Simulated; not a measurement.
GaN (F-43m), computed twice by G0W0.

```yaml
crystal:
  lattice:
    - [0.00000, 2.25350, 2.25350]
    - [2.25350, 0.00000, 2.25350]
    - [2.25350, 2.25350, 0.00000]
  atoms:
    - { symbol: Ga, position: [0.00000, 0.00000, 0.00000] }
    - { symbol: N, position: [0.75000, 0.75000, 0.75000] }
```

The cell and positions are those that the Materials Project relaxed with its own functionals (PBE, PBE+U or r2SCAN), kept fixed. This is not the form that GaN usually takes at ambient conditions.

The first (start PBE, 8×8×8 mesh, 51 empty bands, screening to 100 eV, PAW set soft_1 files; 1 × NVIDIA H100 80GB HBM3 (shared by 6 runs) with 3 threads of AMD EPYC 7R13 (Zen 3), shared host) gave, on its mesh: starting gap 1.72 eV, G0W0 gap 2.80 eV, RPA ε∞ (mean) 5.97, 32 s.

The second gave: starting gap 1.72 eV, G0W0 gap 2.80 eV, RPA ε∞ (mean) 5.79, 44 s.

**Question.** What was changed in the input? Choose among start, files, mesh, bands and cutoff, frequency model or another key.

Changed: mesh from 8×8×8 to 10×10×10. The starting gap stayed, which rules out the functional and points to the GW step. Other changes could give like numbers; this is the one that was made.

Limits: not at the basis limit; no spin-orbit coupling.

[Paths, hosts, dates, memory and timing lines, banners, echoed tables and standing remarks are left out of the program output.]

[Logs are printed without paths, hosts, clocks, repeated set-up lines and the standing remarks that a program may print on its own settings, such as how far it seeks lower states.]

[Runs of the session that timed out or met a known fault of the program may be left out.]

[Cells called generated may have been cut or substituted from an entry of the Crystallography Open Database or the Materials Project.]

[Hosts, paths, dates, database ids (printed as entryN), source tags and the programs' standing remarks are cut or masked in the printed files.]
